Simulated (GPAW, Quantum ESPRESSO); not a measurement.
# Near-edge structure at the Zn K edge of Zn (Zinc, P6_3/mmc), part 2 of 2

Aim: the Zn K edge of Zn (Zinc, P6_3/mmc) by two routes, a Lanczos recursion (XSpectra) and a sum over empty bands (GPAW), to see which features are robust.

Quantum ESPRESSO 7.5 and GPAW 26.7.0; core-hole supercells, plane-wave PAW LDA.

So far. Step 7 (Spectrum with XCH, Zn atom 1 (Quantum ESPRESSO)): The total-energy difference is 9676.90 eV. One term is added: -30.82 eV, since the hole is spin-paired here and a spin-polarised one costs that much less in the free atom (computed apart). The photon energy is then 9646.08 eV. The tabulated edge of the element is 9659 eV. The functional leaves an error in such absolute values: in the free atom LDA prices this hole 19.1 eV below PBE (computed apart), and PBE is itself good to a few eV.

The database entry behind the starting cell differs from later determinations by our own check (about 0.3 % long), so it need not match the best structure at ambient conditions.

## (10) Spectrum without a core hole, Zn atom 1 (GPAW)

This cheap baseline ignores the attraction of the hole: it shows the absorber's empty states as they are in the ground state. The data set with a hole of occupation 0 only carries the core orbital.

Input file xas.py:

```python
import numpy as np
from ase import Atoms
from ase.parallel import parprint, paropen
from gpaw import GPAW, PW, FermiDirac, Mixer, MixerDif, setup_paths
from gpaw.test import gen
setup_paths.insert(0, '.')
gen('Zn', name='nch1s', xcname='LDA', corehole=(1, 0, 0), write_xml=True)
from gpaw.mpi import world
world.barrier()

atoms = Atoms('Zn2',
    cell=[[2.67, 0, 0],
     [-1.335, 2.31228783, 0],
     [0, 0, 4.966]],
    scaled_positions=[[0.66666667, 0.33333333, 0.75],
     [0.33333333, 0.66666667, 0.25]],
    pbc=True)
atoms.calc = calc = GPAW(legacy_gpaw=True, mode=PW(500, force_complex_dtype=True), xc='LDA', setups={0: 'nch1s'},
    kpts={'size': (14, 14, 7), 'gamma': True}, occupations=FermiDirac(0.1),
    charge=0, mixer=Mixer(0.1, 5, 50), maxiter=150,
    convergence={'density': 0.0001, 'eigenstates': 1e-6}, txt='scf.txt')
energy = atoms.get_potential_energy() + calc.get_reference_energy()
ef = calc.get_fermi_level()
out = dict(energy=energy, fermi=ef, forces=atoms.get_forces().tolist())
parprint(f'all-electron energy {energy:.4f} eV, Fermi level {ef:.4f} eV')
ev = np.array([[calc.get_eigenvalues(k, s) for k in range(len(calc.get_ibz_k_points()))] for s in range(calc.get_number_of_spins())])
out['homo'], out['lumo'], out['counts'] = ev[ev < ef].max(), ev[ev > ef].min(), sorted(set((ev < ef).sum((0, 2)).tolist()))
out['filled'] = (ev[:, 0] < ef).sum(1).tolist()

from ase.units import Ha
from gpaw.xas import dipole_matrix_elements
nb = int(calc.get_number_of_electrons() / 2) + 22
top = nb
nscf = calc.fixed_density(kpts={'size': (12, 12, 6), 'gamma': True},
    convergence={'eigenstates': 1.0}, txt='nscf.txt')
nscf.diagonalize_full_hamiltonian(nbands=nb)
cell = atoms.cell.array
ops = [cell.T @ U.T @ np.linalg.inv(cell.T) for U in nscf.wfs.kd.symmetry.op_scc]
E = np.arange(-25, 34, 0.1)
fwhm = np.interp(E, [4, 25], [1.67, 3.5])
Y, X, zero, highest = 0, 0, 1e9, 1e9
for spin in range(nscf.get_number_of_spins()):
    wfs = nscf.wfs
    mine = wfs.bd.get_slice()  # this rank's bands
    A = dipole_matrix_elements(wfs.setups[0])
    eps = np.zeros((wfs.kd.nibzkpts, nb))
    d = np.zeros((3, A.shape[1], wfs.kd.nibzkpts, nb), complex)
    for kpt in wfs.kpt_u:
        if kpt.s == spin and 0 in kpt.P_ani:
            eps[kpt.k, mine] = kpt.eps_n * Ha
            d[:, :, kpt.k, mine] = (kpt.weight * wfs.nspins / 2) ** 0.5 * np.inner(A, kpt.P_ani[0])
    world.sum(eps)
    world.sum(d)
    T = np.einsum('amkn,bmkn->abkn', d, d.conj()).real
    T = sum(np.einsum('ai,ijkn,bj->abkn', R, T, R) for R in ops) / len(ops)
    empty = eps > ef
    zero, highest = min(zero, eps[empty].min()), min(highest, eps[:, top - 1].min())
    lines = [(eps, T, empty)] if spin == 0 else lines + [(eps, T, empty)]
for eps, T, empty in lines:
    f = np.einsum('aakn->akn', T).reshape(3, -1)
    x = eps.ravel() - zero
    w = np.interp(x, E, fwhm) / 2.35482
    g = np.exp(-0.5 * ((E[:, None] - x) / w) ** 2) / (w * (2 * np.pi) ** 0.5)
    Y = Y + (f * empty.ravel()) @ g.T
    X = X + (f * ~empty.ravel()) @ g.T
out.update(E=E.round(2).tolist(), xas=Y.tolist(), xes=X.tolist(), zero=zero, valid=highest - zero, nk=len(eps), nb=nb)
for i in range(0, len(E), 10):
    parprint(f'{E[i]:7.2f}', *(f'{v:10.3e}' for v in Y[:, i]))
import json
with paropen('out.json', 'w') as f:
    json.dump(out, f)
```

Run with:

```
$ OMP_NUM_THREADS=1 mpirun -n 8 gpaw python xas.py
```

The Zn K spectrum, Zn atom 1, no core hole (energy from the lowest empty level; intensity scaled to a mean of 1 over the first 20 eV; polarised curves are means over the symmetry-equivalent atoms):

```csv
E (eV),isotropic,ε ⊥ c,ε ∥ c
-2.0,0.00,0.00,0.00
-1.5,0.01,0.01,0.01
-1.0,0.04,0.04,0.03
-0.5,0.11,0.12,0.10
0.0,0.23,0.23,0.22
0.5,0.34,0.33,0.35
1.0,0.42,0.39,0.48
1.5,0.49,0.44,0.59
2.0,0.58,0.52,0.69
2.5,0.66,0.60,0.79
3.0,0.72,0.66,0.85
3.5,0.75,0.69,0.86
4.0,0.75,0.69,0.86
4.5,0.75,0.70,0.86
5.0,0.78,0.73,0.86
5.5,0.83,0.80,0.89
6.0,0.89,0.86,0.95
6.5,0.93,0.89,1.02
7.0,0.97,0.91,1.09
7.5,1.04,0.97,1.19
8.0,1.14,1.05,1.31
8.5,1.25,1.16,1.42
9.0,1.35,1.25,1.53
9.5,1.43,1.33,1.62
10.0,1.49,1.39,1.68
10.5,1.52,1.43,1.69
11.0,1.49,1.43,1.62
11.5,1.41,1.38,1.46
12.0,1.30,1.32,1.27
12.5,1.20,1.26,1.09
13.0,1.12,1.21,0.95
13.5,1.07,1.17,0.87
14.0,1.04,1.14,0.84
14.5,1.02,1.11,0.83
15.0,1.01,1.09,0.84
15.5,1.01,1.09,0.85
16.0,1.03,1.10,0.88
16.5,1.05,1.13,0.90
17.0,1.08,1.16,0.91
17.5,1.09,1.18,0.92
18.0,1.10,1.19,0.91
18.5,1.08,1.17,0.90
19.0,1.05,1.14,0.88
19.5,1.02,1.09,0.87
20.0,0.97,1.03,0.86
20.5,0.92,0.96,0.85
21.0,0.88,0.89,0.85
21.5,0.84,0.84,0.84
22.0,0.82,0.80,0.84
22.5,0.80,0.78,0.84
23.0,0.80,0.78,0.84
23.5,0.80,0.78,0.84
24.0,0.81,0.79,0.84
24.5,0.81,0.79,0.84
25.0,0.81,0.80,0.84
25.5,0.81,0.80,0.84
26.0,0.81,0.80,0.84
26.5,0.82,0.80,0.85
27.0,0.83,0.81,0.85
27.5,0.84,0.82,0.86
28.0,0.85,0.84,0.87
28.5,0.86,0.85,0.89
29.0,0.87,0.85,0.90
```

Main maxima below 28 eV (height): 10.6 eV (1.52) and 17.8 eV (1.10). 

The same matrix elements for filled bands give the Zn K emission of Zn atom 1 (ground-state approximation; energy from the lowest empty level, largest value 1):

```csv
E (eV),emission
-24.00,0.00
-23.25,0.00
-22.50,0.00
-21.75,0.00
-21.00,0.00
-20.25,0.00
-19.50,0.00
-18.75,0.00
-18.00,0.00
-17.25,0.00
-16.50,0.00
-15.75,0.00
-15.00,0.00
-14.25,0.00
-13.50,0.00
-12.75,0.00
-12.00,0.00
-11.25,0.00
-10.50,0.01
-9.75,0.05
-9.00,0.16
-8.25,0.32
-7.50,0.36
-6.75,0.28
-6.00,0.28
-5.25,0.36
-4.50,0.47
-3.75,0.60
-3.00,0.73
-2.25,0.90
-1.50,1.00
-0.75,0.82
0.00,0.45
0.75,0.14
1.50,0.02
2.25,0.00
3.00,0.00
```

Emission maxima: -7.8 eV (0.37) and -1.6 eV (1.00).

## (11) Reference energy of the supercell (GPAW)

Total energies of two programs can't be mixed, so the cell and mesh of GPAW's hole run get a reference energy of their own.

Input file scf.py:

```python
import numpy as np
from ase import Atoms
from ase.parallel import parprint, paropen
from gpaw import GPAW, PW, FermiDirac, Mixer, MixerDif, setup_paths
from gpaw.test import gen
setup_paths.insert(0, '.')
gen('Zn', name='nch1s', xcname='LDA', corehole=(1, 0, 0), write_xml=True)
from gpaw.mpi import world
world.barrier()

atoms = Atoms('Zn16',
    cell=[[-4.005, 2.31228783, 4.966],
     [4.005, -2.31228783, 4.966],
     [-1.335, 6.93686348, 0]],
    scaled_positions=[[0.16666667, 0.58333333, 0.25],
     [0.66666667, 0.08333333, 0.25],
     [0.79166667, 0.95833333, 0.5],
     [0.29166667, 0.45833333, 0.5],
     [0.91666667, 0.83333333, 0.75],
     [0.41666667, 0.33333333, 0.75],
     [0.04166667, 0.70833333, 0],
     [0.54166667, 0.20833333, 0],
     [0.08333333, 0.16666667, 0.25],
     [0.58333333, 0.66666667, 0.25],
     [0.70833333, 0.54166667, 0.5],
     [0.20833333, 0.04166667, 0.5],
     [0.83333333, 0.41666667, 0.75],
     [0.33333333, 0.91666667, 0.75],
     [0.95833333, 0.29166667, 0],
     [0.45833333, 0.79166667, 0]],
    pbc=True)
atoms.calc = calc = GPAW(legacy_gpaw=True, mode=PW(500, force_complex_dtype=True), xc='LDA', setups={0: 'nch1s'},
    kpts={'size': (4, 4, 4), 'gamma': True}, occupations=FermiDirac(0.1),
    charge=0, mixer=Mixer(0.1, 5, 50), maxiter=150,
    convergence={'density': 0.0001, 'eigenstates': 1e-6}, txt='scf.txt')
energy = atoms.get_potential_energy() + calc.get_reference_energy()
ef = calc.get_fermi_level()
out = dict(energy=energy, fermi=ef, forces=atoms.get_forces().tolist())
parprint(f'all-electron energy {energy:.4f} eV, Fermi level {ef:.4f} eV')
ev = np.array([[calc.get_eigenvalues(k, s) for k in range(len(calc.get_ibz_k_points()))] for s in range(calc.get_number_of_spins())])
out['homo'], out['lumo'], out['counts'] = ev[ev < ef].max(), ev[ev > ef].min(), sorted(set((ev < ef).sum((0, 2)).tolist()))
out['filled'] = (ev[:, 0] < ef).sum(1).tolist()
import json
with paropen('out.json', 'w') as f:
    json.dump(out, f)
```

Run with:

```
$ OMP_NUM_THREADS=1 mpirun -n 8 gpaw python scf.py
```

Reference energy: -780636.944 eV with the cores included.

## (12) Spectrum with XCH, Zn atom 1 (GPAW)

The holes are 6.8 Å apart. The excited electron is kept in the cell, where it fills the lowest empty states and screens the hole. After the field has converged, empty bands are computed with the density fixed and the dipole matrix elements are summed.

xas.py: that of step 10 with these lines changed.

```diff
@@ -6,3 +6,3 @@
 setup_paths.insert(0, '.')
-gen('Zn', name='nch1s', xcname='LDA', corehole=(1, 0, 0), write_xml=True)
+gen('Zn', name='fch1s', xcname='LDA', corehole=(1, 0, 1), write_xml=True)
 from gpaw.mpi import world
@@ -10,12 +10,26 @@
 
-atoms = Atoms('Zn2',
-    cell=[[2.67, 0, 0],
-     [-1.335, 2.31228783, 0],
-     [0, 0, 4.966]],
-    scaled_positions=[[0.66666667, 0.33333333, 0.75],
-     [0.33333333, 0.66666667, 0.25]],
+atoms = Atoms('Zn16',
+    cell=[[-4.005, 2.31228783, 4.966],
+     [4.005, -2.31228783, 4.966],
+     [-1.335, 6.93686348, 0]],
+    scaled_positions=[[0.16666667, 0.58333333, 0.25],
+     [0.66666667, 0.08333333, 0.25],
+     [0.79166667, 0.95833333, 0.5],
+     [0.29166667, 0.45833333, 0.5],
+     [0.91666667, 0.83333333, 0.75],
+     [0.41666667, 0.33333333, 0.75],
+     [0.04166667, 0.70833333, 0],
+     [0.54166667, 0.20833333, 0],
+     [0.08333333, 0.16666667, 0.25],
+     [0.58333333, 0.66666667, 0.25],
+     [0.70833333, 0.54166667, 0.5],
+     [0.20833333, 0.04166667, 0.5],
+     [0.83333333, 0.41666667, 0.75],
+     [0.33333333, 0.91666667, 0.75],
+     [0.95833333, 0.29166667, 0],
+     [0.45833333, 0.79166667, 0]],
     pbc=True)
-atoms.calc = calc = GPAW(legacy_gpaw=True, mode=PW(500, force_complex_dtype=True), xc='LDA', setups={0: 'nch1s'},
-    kpts={'size': (14, 14, 7), 'gamma': True}, occupations=FermiDirac(0.1),
-    charge=0, mixer=Mixer(0.1, 5, 50), maxiter=150,
+atoms.calc = calc = GPAW(legacy_gpaw=True, mode=PW(500, force_complex_dtype=True), xc='LDA', setups={0: 'fch1s'},
+    kpts={'size': (4, 4, 4), 'gamma': True}, occupations=FermiDirac(0.1),
+    charge=-1, mixer=Mixer(0.1, 5, 50), maxiter=150,
     convergence={'density': 0.0001, 'eigenstates': 1e-6}, txt='scf.txt')
@@ -31,10 +45,9 @@
 from gpaw.xas import dipole_matrix_elements
-nb = int(calc.get_number_of_electrons() / 2) + 22
-top = nb
-nscf = calc.fixed_density(kpts={'size': (12, 12, 6), 'gamma': True},
-    convergence={'eigenstates': 1.0}, txt='nscf.txt')
-nscf.diagonalize_full_hamiltonian(nbands=nb)
+nb = int(calc.get_number_of_electrons() / 2) + 149
+top, nb = nb, nb + 8 + nb // 12
+nscf = calc.fixed_density(kpts={'size': (5, 5, 5), 'gamma': True}, nbands=nb,
+    convergence={'bands': top, 'eigenstates': 5e-3}, maxiter=60, txt='nscf.txt')
 cell = atoms.cell.array
 ops = [cell.T @ U.T @ np.linalg.inv(cell.T) for U in nscf.wfs.kd.symmetry.op_scc]
-E = np.arange(-25, 34, 0.1)
+E = np.arange(-6, 34, 0.1)
 fwhm = np.interp(E, [4, 25], [1.67, 3.5])
```

Run with:

```
$ OMP_NUM_THREADS=1 mpirun -n 8 gpaw python xas.py
```

The Zn K spectrum, Zn atom 1, excited-electron core hole (neutral cell) (energy from the lowest empty level; intensity scaled to a mean of 1 over the first 20 eV; polarised curves are means over the symmetry-equivalent atoms):

```csv
E (eV),isotropic,ε ⊥ c,ε ∥ c
-2.0,0.00,0.00,0.00
-1.4,0.01,0.01,0.02
-0.8,0.07,0.06,0.09
-0.2,0.22,0.19,0.27
0.4,0.43,0.38,0.54
1.0,0.63,0.55,0.78
1.6,0.76,0.66,0.97
2.2,0.85,0.74,1.08
2.8,0.92,0.83,1.12
3.4,0.96,0.88,1.11
4.0,0.94,0.88,1.07
4.6,0.95,0.90,1.04
5.2,1.00,0.97,1.06
5.8,1.09,1.05,1.16
6.4,1.17,1.10,1.30
7.0,1.23,1.15,1.40
7.6,1.30,1.24,1.42
8.2,1.38,1.34,1.46
8.8,1.45,1.41,1.53
9.4,1.47,1.42,1.57
10.0,1.42,1.40,1.47
10.6,1.30,1.33,1.25
11.2,1.14,1.22,1.00
11.8,1.01,1.11,0.82
12.4,0.93,1.02,0.74
13.0,0.89,0.98,0.71
13.6,0.88,0.97,0.70
14.2,0.88,0.96,0.70
14.8,0.87,0.95,0.70
15.4,0.88,0.95,0.74
16.0,0.90,0.97,0.78
16.6,0.93,0.99,0.81
17.2,0.95,1.01,0.81
17.8,0.94,1.01,0.79
18.4,0.90,0.96,0.77
19.0,0.85,0.89,0.76
19.6,0.80,0.82,0.76
20.2,0.75,0.75,0.77
20.8,0.72,0.70,0.77
21.4,0.71,0.68,0.76
22.0,0.71,0.68,0.76
22.6,0.71,0.68,0.77
23.2,0.72,0.69,0.78
23.8,0.73,0.70,0.78
24.4,0.73,0.71,0.78
25.0,0.74,0.72,0.78
25.6,0.75,0.73,0.79
26.2,0.76,0.74,0.79
26.8,0.77,0.75,0.81
27.4,0.78,0.76,0.83
28.0,0.80,0.77,0.85
28.6,0.81,0.78,0.87
29.2,0.83,0.80,0.89
29.8,0.85,0.81,0.92
30.4,0.87,0.82,0.96
31.0,0.89,0.84,1.01
31.6,0.92,0.85,1.05
```

Main maxima below 30 eV (height): 9.4 eV (1.47) and 17.2 eV (0.95). 

The total-energy difference is 9672.03 eV. With the free-atom term of -30.82 eV for this edge, the photon energy is 9641.21 eV.

## (13) The two programs side by side

The line shapes differ (Lorentzian half width 0.83 eV up to 4 eV, rising linearly to 1.75 eV at 25 eV (not a setting of the program: the run's 0.4 eV curve was folded afterwards with a further Lorentzian), against Gaussian full width 1.67 eV up to 4 eV, rising linearly to 3.5 eV at 25 eV), so both get a further Gaussian of 1.5 eV full width before they are compared; the Lorentzian tails remain.

```csv
E (eV),XSpectra,GPAW
-2.00,0.12,0.01
-1.25,0.17,0.05
-0.50,0.27,0.18
0.25,0.42,0.38
1.00,0.57,0.60
1.75,0.71,0.77
2.50,0.81,0.87
3.25,0.89,0.93
4.00,0.94,0.95
4.75,0.98,0.98
5.50,1.05,1.05
6.25,1.12,1.14
7.00,1.19,1.23
7.75,1.25,1.32
8.50,1.30,1.40
9.25,1.33,1.44
10.00,1.30,1.39
10.75,1.23,1.25
11.50,1.13,1.09
12.25,1.05,0.97
13.00,1.00,0.91
13.75,0.98,0.88
14.50,0.96,0.88
15.25,0.96,0.88
16.00,0.96,0.91
16.75,0.98,0.93
17.50,0.97,0.93
18.25,0.95,0.90
19.00,0.92,0.85
19.75,0.88,0.79
20.50,0.85,0.74
21.25,0.84,0.72
22.00,0.83,0.71
22.75,0.83,0.71
23.50,0.84,0.72
24.25,0.85,0.73
25.00,0.86,0.74
25.75,0.87,0.75
26.50,0.88,0.77
27.25,0.90,0.78
28.00,0.92,0.80
28.75,0.94,0.82
29.50,0.97,0.84
30.25,0.99,0.86
31.00,1.02,0.89
```

```csv
,XSpectra,GPAW
k mesh of the spectrum,5×5×5,5×5×5
cutoff (eV),844,500
"highest intensity below 24 eV after the common broadening, eV (height)",9.4 (1.33),9.2 (1.44)
"zero, corrected photon energy (eV)",9646.1,9641.2
"core time, hole field and spectrum",2.5 h,-
```

## (14) What the core hole does

XSpectra's curves. Both curves are counted from their own zero, so only the shift of weight within the empty states shows.

```csv
E (eV),no hole,XCH
-2.0,0.09,0.11
-1.0,0.14,0.18
0.0,0.24,0.35
1.0,0.42,0.59
2.0,0.54,0.76
3.0,0.67,0.88
4.0,0.73,0.94
5.0,0.83,0.99
6.0,0.86,1.10
7.0,0.99,1.19
8.0,1.11,1.28
9.0,1.23,1.34
10.0,1.35,1.33
11.0,1.39,1.20
12.0,1.30,1.06
13.0,1.19,0.99
14.0,1.14,0.97
15.0,1.10,0.95
16.0,1.10,0.96
17.0,1.13,0.98
18.0,1.16,0.97
19.0,1.13,0.92
20.0,1.06,0.87
21.0,1.00,0.84
22.0,0.98,0.83
23.0,0.97,0.83
24.0,0.94,0.84
25.0,0.94,0.86
26.0,0.97,0.87
27.0,1.00,0.90
28.0,1.02,0.92
29.0,1.04,0.95
30.0,1.06,0.98
31.0,1.09,1.02
32.0,1.15,1.06
```

With each curve scaled to its own mean, the area from −2 to 6 eV with the hole is 5.3 against 4.0, and the centre of weight from −1 to 20 eV moves by -0.9 eV: the hole pulls the absorber's empty states down.

## (15) Against the measurement

Features are paired by their description (first, strongest, rising edge, steepest rise) or, failing that, by nearness after a common offset; their character isn't checked.

XSpectra LDA (Lorentzian half width 0.83 eV up to 4 eV, rising linearly to 1.75 eV at 25 eV (not a setting of the program: the run's 0.4 eV curve was folded afterwards with a further Lorentzian)):

| measured feature | measured (eV) | computed feature | computed (eV) | difference (eV) |
| --- | --- | --- | --- | --- |
| Zn K-edge, first derivative peak, literature reference energy | 9660.75 | steepest rise | 9646.2 | -14.5 |

GPAW LDA (Gaussian full width 1.67 eV up to 4 eV, rising linearly to 3.5 eV at 25 eV):

| measured feature | measured (eV) | computed feature | computed (eV) | difference (eV) |
| --- | --- | --- | --- | --- |
| Zn K-edge, first derivative peak, literature reference energy | 9660.75 | steepest rise | 9641.4 | -19.3 |

## (16) Runs not followed above

These runs aren't followed: redraws of a spectrum that repeat one shown, runs with a planted fault or a state judged unsound, or a program's part that gave no sound spectrum.

| program | step | status | elapsed |
| --- | --- | --- | --- |
| Quantum ESPRESSO | no core hole, redrawn | converged | 9.5 s |
| Quantum ESPRESSO | spectrum with XCH, redrawn | converged | 6.5 s |

## (17) Outcome

* absorber and edge: Zn K, atom 1 of the ground-state input (counted from 1)
* surroundings: 6 Zn at 2.67 Å and 6 Zn at 2.92 Å (anticuboctahedral, as in hcp, site symmetry -6m2)
* highest intensity below 24 eV (XSpectra, narrow line): 9.5 eV above the zero, height 1.35
* photon energy of the zero, with the added terms: 9646.1 eV (raw 9676.9 eV; LDA puts this hole about 19 eV below PBE, itself good to a few eV)

XSpectra LDA lies 14.5 eV below the measured energy; the functional alone would put it 19 eV low, so against PBE it would lie 5 eV above. GPAW LDA lies 19.3 eV below the measured energy, of which about 19 eV is this functional's underpricing of the hole against PBE in the free atom. Energy scales of different experiments differ by up to about 1 eV. The two programs agree closely: 7 % r.m.s. remains over the first 14 eV after a relative shift of 0.0 eV, and their photon-energy zeros differ by 4.9 eV. An offset of the zeros of this size is more than meshes or line shapes can give; the atomic core treatment of the two data sets is the likely place. In XSpectra the Zn K edge of atom 1, with 6 Zn at 2.67 Å and 6 Zn at 2.92 Å (anticuboctahedral, as in hcp, site symmetry -6m2), has its highest intensity of the first 24 eV at 9.5 eV above the zero, near 9656 eV in photon energy (LDA puts this hole about 19 eV below PBE, itself good to a few eV), 1.3 times the mean level of the first 20 eV (Lorentzian half width 0.83 eV up to 4 eV, rising linearly to 1.75 eV at 25 eV (not a setting of the program: the run's 0.4 eV curve was folded afterwards with a further Lorentzian)). In XSpectra: With each curve scaled to its own mean, the area from −2 to 6 eV with the hole is 5.3 against 4.0, and the centre of weight from −1 to 20 eV moves by -0.9 eV: the hole pulls the absorber's empty states down. In GPAW: With each curve scaled to its own mean, the area from −2 to 6 eV with the hole is 5.2 against 3.9, and the centre of weight from −1 to 20 eV moves by -1.0 eV: the hole pulls the absorber's empty states down. The quadrupole part peaks at 22.0 eV with 0.2 % of the dipole spectrum's mean level. In XSpectra, at the Zn K edge of atom 1 polarisation matters most near 2.4 eV, where the curves differ by 0.3 on this scale. 3 further runs of this session are left out of this account as redundant. Lifetime broadening is put in by hand, and intensities beyond about 20 eV depend on it and on the partial waves. The structure is a published determination, not relaxed.

[Logs are printed without paths, hosts, clocks, repeated set-up lines and the standing remarks that a program may print on its own settings, such as how far it seeks lower states.]

[Hosts, paths, dates, database ids (printed as entryN), source tags and the programs' standing remarks are cut or masked in the printed files.]

[Lists of maxima count a maximum above −3 eV only where it reaches 4 % of the highest in the window and stands out from its surroundings by 2 % of it (1.5 % where it reaches 55 %); shoulders and weaker maxima are passed over, and of the rest the first, up to two pre-edge ones and the few strongest are named.]
